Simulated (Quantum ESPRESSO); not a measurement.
# AlAs: the gap against the share of exact exchange, part 3 of 3

How does the gap of AlAs depend on the share of exact exchange in a hybrid functional?

Quantum ESPRESSO 7.5; DFT PBE, scalar-relativistic, plane waves, PseudoDojo norm-conserving pseudopotentials, table sr-pbe-0.4.1-standard (the session's first sound run).

So far. Step 7 (Hybrid run, α = 0.2): At α = 0.2 the gap is 2.092 eV, +171 meV from α = 0.15.

**8. Hybrid run, α = 0.25**

Level of this step: DFT HSE-type hybrid, scalar-relativistic, plane waves, PseudoDojo norm-conserving pseudopotentials, table sr-pbe-0.4.1-standard (Quantum ESPRESSO).

Against step 7, at the same geometry, the exact exchange changes.

scf.in

```
&CONTROL
  calculation = 'scf'
  prefix      = 'x'
  outdir      = './tmp'
  pseudo_dir  = './pseudo'
  tprnfor     = .false.
  tstress     = .false.
/
&SYSTEM
  ibrav        = 0
  nat          = 2
  ntyp         = 2
  ecutwfc      = 84.0
  input_dft    = 'hse'
  occupations  = 'fixed'
  nbnd         = 11
  nqx1         = 3
  nqx2         = 3
  nqx3         = 3
  ecutfock     = 126
  exx_fraction = 0.25
/
&ELECTRONS
  conv_thr         = 1.0d-08
  mixing_beta      = 0.7
  electron_maxstep = 100
/
ATOMIC_SPECIES
 Al     26.9815  Al.upf
 As     74.9216  As.upf
CELL_PARAMETERS angstrom
     0.000000000    2.830400000    2.830400000
     2.830400000    0.000000000    2.830400000
     2.830400000    2.830400000    0.000000000
ATOMIC_POSITIONS crystal
 Al     0.000000000   0.000000000   0.000000000
 As     0.750000000   0.750000000   0.750000000
K_POINTS automatic
 6 6 6 0 0 0
```

Command:

```console
OMP_NUM_THREADS=1 mpirun -n 4 pw.x -nk 4 -in scf.in > scf.out
```

What it wrote:

```text
[banner, memory and clock lines left out]
Program PWSCF v.7.5

     IMPORTANT: XC functional enforced from input :
     Exchange-correlation= HSE
                           (   1   4  12   4   0   0   0)
     EXX-fraction              =        0.25
     Any further DFT definition will be discarded
     Please, verify this is what you really want

     EXX fraction changed:   0.25
     Message from routine setup :
     BEWARE: nonlinear core correction is not consistent with hybrid XC
[...]
estimated scf accuracy    <          7.8E-10 Ry

     convergence has been achieved in   2 iterations

     Using ACE for calculation of exact exchange
     ACE projected onto    11 (nbndproj) and applied to    11 (nbnd) bands

!!   total energy              =    -209.95262224 Ry
     Harris-Foulkes estimate   =    -209.95262224 Ry
     est. exchange err (dexx)  =          5.0E-09 Ry
     - averaged Fock potential =       8.09797185 Ry
     + Fock energy (ACE)       =      -4.04899417 Ry

     EXX self-consistency reached

     XML data file, charge density, pseudopotentials, collected wavefunctions
```

Run time: 45 s. Hardware: 4 MPI ranks of AMD EPYC 7R43, shared host; peak memory 0.69 GiB.

At α = 0.25 the gap is 2.267 eV, +175 meV from α = 0.2.

**9. Hybrid run, α = 0.3**

Against step 8, at the same geometry, the exact exchange changes.

scf.in, as its differences from that of step 8:

```diff
@@ -20,3 +20,3 @@
   ecutfock     = 126
-  exx_fraction = 0.25
+  exx_fraction = 0.3
 /
```

What it wrote:

```text
[banner, memory and clock lines left out]
Program PWSCF v.7.5

     IMPORTANT: XC functional enforced from input :
     Exchange-correlation= HSE
                           (   1   4  12   4   0   0   0)
     EXX-fraction              =        0.25
     Any further DFT definition will be discarded
     Please, verify this is what you really want

     EXX fraction changed:   0.30
     Message from routine setup :
     BEWARE: nonlinear core correction is not consistent with hybrid XC
[...]
estimated scf accuracy    <          1.6E-09 Ry

     convergence has been achieved in   1 iterations

     Using ACE for calculation of exact exchange
     ACE projected onto    11 (nbndproj) and applied to    11 (nbnd) bands

!!   total energy              =    -208.57976839 Ry
     Harris-Foulkes estimate   =    -208.57976840 Ry
     est. exchange err (dexx)  =          1.9E-09 Ry
     - averaged Fock potential =       9.71439857 Ry
     + Fock energy (ACE)       =      -4.85720780 Ry

     EXX self-consistency reached

     XML data file, charge density, pseudopotentials, collected wavefunctions
```

The job ended after 54 s (4 MPI ranks; peak memory 0.69 GiB).

At α = 0.3 the gap is 2.446 eV, +179 meV from α = 0.25.

**10. Hybrid run, α = 0.35**

Against step 9, at the same geometry, the exact exchange changes.

scf.in, as its differences from that of step 9:

```diff
@@ -20,3 +20,3 @@
   ecutfock     = 126
-  exx_fraction = 0.3
+  exx_fraction = 0.35
 /
```

What it wrote:

```text
[banner, memory and clock lines left out]
Program PWSCF v.7.5

     IMPORTANT: XC functional enforced from input :
     Exchange-correlation= HSE
                           (   1   4  12   4   0   0   0)
     EXX-fraction              =        0.25
     Any further DFT definition will be discarded
     Please, verify this is what you really want

     EXX fraction changed:   0.35
     Message from routine setup :
     BEWARE: nonlinear core correction is not consistent with hybrid XC
[...]
estimated scf accuracy    <          5.6E-09 Ry

     convergence has been achieved in   1 iterations

     Using ACE for calculation of exact exchange
     ACE projected onto    11 (nbndproj) and applied to    11 (nbnd) bands

!!   total energy              =    -207.20840335 Ry
     Harris-Foulkes estimate   =    -207.20840336 Ry
     est. exchange err (dexx)  =          5.8E-09 Ry
     - averaged Fock potential =      11.32983142 Ry
     + Fock energy (ACE)       =      -5.66493458 Ry

     EXX self-consistency reached

     XML data file, charge density, pseudopotentials, collected wavefunctions
```

Run time: 52 s. Hardware: 4 MPI ranks; peak memory 0.69 GiB; 3.4 min of CPU time.

At α = 0.35 the gap is 2.629 eV, +183 meV from α = 0.3.

**11. Hybrid run, α = 0.4**

Against step 10, at the same geometry, the exact exchange changes.

scf.in, as its differences from that of step 10:

```diff
@@ -20,3 +20,3 @@
   ecutfock     = 126
-  exx_fraction = 0.35
+  exx_fraction = 0.4
 /
```

What it wrote:

```text
[banner, memory and clock lines left out]
Program PWSCF v.7.5

     IMPORTANT: XC functional enforced from input :
     Exchange-correlation= HSE
                           (   1   4  12   4   0   0   0)
     EXX-fraction              =        0.25
     Any further DFT definition will be discarded
     Please, verify this is what you really want

     EXX fraction changed:   0.40
     Message from routine setup :
     BEWARE: nonlinear core correction is not consistent with hybrid XC
[...]
estimated scf accuracy    <          2.4E-09 Ry

     convergence has been achieved in   1 iterations

     Using ACE for calculation of exact exchange
     ACE projected onto    11 (nbndproj) and applied to    11 (nbnd) bands

!!   total energy              =    -205.83853717 Ry
     Harris-Foulkes estimate   =    -205.83853717 Ry
     est. exchange err (dexx)  =          1.8E-09 Ry
     - averaged Fock potential =      12.94436533 Ry
     + Fock energy (ACE)       =      -6.47219676 Ry

     EXX self-consistency reached

     XML data file, charge density, pseudopotentials, collected wavefunctions
```

Run time: 59 s. Hardware: 4 MPI ranks; peak memory 0.69 GiB; 3.9 min of CPU time.

At α = 0.4 the gap is 2.816 eV, +187 meV from α = 0.35.

**12. Hybrid run, α = 0.45**

Against step 11, at the same geometry, the exact exchange changes.

scf.in, as its differences from that of step 11:

```diff
@@ -20,3 +20,3 @@
   ecutfock     = 126
-  exx_fraction = 0.4
+  exx_fraction = 0.45
 /
```

What it wrote:

```text
[banner, memory and clock lines left out]
Program PWSCF v.7.5

     IMPORTANT: XC functional enforced from input :
     Exchange-correlation= HSE
                           (   1   4  12   4   0   0   0)
     EXX-fraction              =        0.25
     Any further DFT definition will be discarded
     Please, verify this is what you really want

     EXX fraction changed:   0.45
     Message from routine setup :
     BEWARE: nonlinear core correction is not consistent with hybrid XC
[...]
estimated scf accuracy    <          3.2E-09 Ry

     convergence has been achieved in   1 iterations

     Using ACE for calculation of exact exchange
     ACE projected onto    11 (nbndproj) and applied to    11 (nbnd) bands

!!   total energy              =    -204.47018030 Ry
     Harris-Foulkes estimate   =    -204.47018030 Ry
     est. exchange err (dexx)  =          3.6E-09 Ry
     - averaged Fock potential =      14.55803335 Ry
     + Fock energy (ACE)       =      -7.27903488 Ry

     EXX self-consistency reached

     XML data file, charge density, pseudopotentials, collected wavefunctions
```

The job ended after 59 s (4 MPI ranks; peak memory 0.69 GiB; 3.9 min of CPU time).

At α = 0.45 the gap is 3.008 eV, +192 meV from α = 0.4.

**13. Outcome**

```json
{
  "α = 0.01": "gap 1.467 eV",
  "α = 0.05": "gap 1.593 eV",
  "α = 0.1": "gap 1.755 eV",
  "α = 0.15": "gap 1.922 eV",
  "α = 0.2": "gap 2.092 eV",
  "α = 0.25": "gap 2.267 eV",
  "α = 0.3": "gap 2.446 eV",
  "α = 0.35": "gap 2.629 eV",
  "α = 0.4": "gap 2.816 eV",
  "α = 0.45": "gap 3.008 eV"
}
```

What this shows: The gap grows almost linearly with the share α of exact exchange: E_g = 1.41 eV + 3.50 eV · α, with a largest miss of 25 meV. The exchange is screened beyond 1/ω with ω = 0.106 per bohr, so only its short-range part is mixed in. The gap is read on the 6×6×6 mesh, with exchange summed on 3×3×3 points; an extremum off the mesh would lower it, and a coarse exchange sum shifts gap and slope. Total energies of these runs are not comparable with the semilocal one. The pseudopotentials and their core corrections were made with PBE. Spin–orbit coupling is left out.

[Launcher and loader lines and one remark on files are left out of these logs.]

[Logs are printed without paths, hosts, clocks, repeated set-up lines and the standing remarks that a program may print on its own settings, such as how far it seeks lower states.]

[Hosts, paths, dates, database ids (printed as entryN), source tags and the programs' standing remarks are cut or masked in the printed files.]
